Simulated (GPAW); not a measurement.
**NaScSe2 (R-3m): refractive index against wavelength**

The refractive index of NaScSe2 (R-3m) along x below the direct gap (1.94 eV on the mesh) is read from one computed spectrum, n = √(Re ε). x, y and z are the Cartesian axes of the input cell.

Cell: a, b, c = 7.264, 7.264, 7.264 Å (primitive vectors), 4 atoms.

Method: GPAW 26.7.0, PBE, RPA, k-mesh 9×9×9, local fields up to 50 eV, Lorentzian half width 0.15 eV.

Launch of the response step: `OMP_NUM_THREADS=1 python df.py`. The run took 16.3 min, its band step included, on 1 thread of Arm Neoverse V1 (shared host).

| wavelength (nm) | photon energy E (eV) | n |
| --- | --- | --- |
| 3000 | 0.413 | 2.7439 |
| 2000 | 0.620 | 2.7655 |
| 1550 | 0.800 | 2.7929 |
| 1310 | 0.946 | 2.8223 |
| 1064 | 1.165 | ? |

In the single-oscillator model n² − 1 = E₀E_d/(E₀² − E²), so 1/(n² − 1) = E₀/E_d − E²/(E₀E_d) is linear in E².

Working, on the rows shown:

| x = E² (eV²) | y = 1/(n² − 1) |
| --- | --- |
| 0.170801 | 0.153163 |
| 0.384302 | 0.150421 |
| 0.639837 | 0.147053 |
| 0.895757 | 0.143567 |

Means: x̄ = 0.52267, ȳ = 0.14855. Σ(x − x̄)(y − ȳ) = -0.003917, Σ(x − x̄)² = 0.2959. Slope = -0.003917 / 0.2959 = -0.01324; intercept = ȳ − slope · x̄ = 0.15547. Turned back into n, the line misses the rows shown by at most 0.00043.

Question: Fill in the last column of the withheld row.

Answer: At x = 1.3578 the line gives y = 0.1375, that is 2.8763. The run gave 2.8813, so the extrapolation is off by 0.005, 4 % of the range in the table.

Refitted with all rows, the slope is -0.01366 and the intercept 0.15565. These give E₀ = √(intercept/−slope) = 3.38 eV and E_d = E₀/intercept = 21.7 eV; E₀ is 1.7 times the direct gap. The electronic limit at long wavelengths, without lattice vibrations, is n = √(1 + 1/intercept) = 2.725. Excitons are left out; PBE gaps are as a rule too small. The values come from a sum over the points of one k-mesh and carry its error, which grows as the direct gap shrinks. This version of GPAW has incomplete matrix elements in the optical limit, which can lower ε − 1 by up to a tenth where first-row anions or d states rule. Spin-orbit coupling is left out.
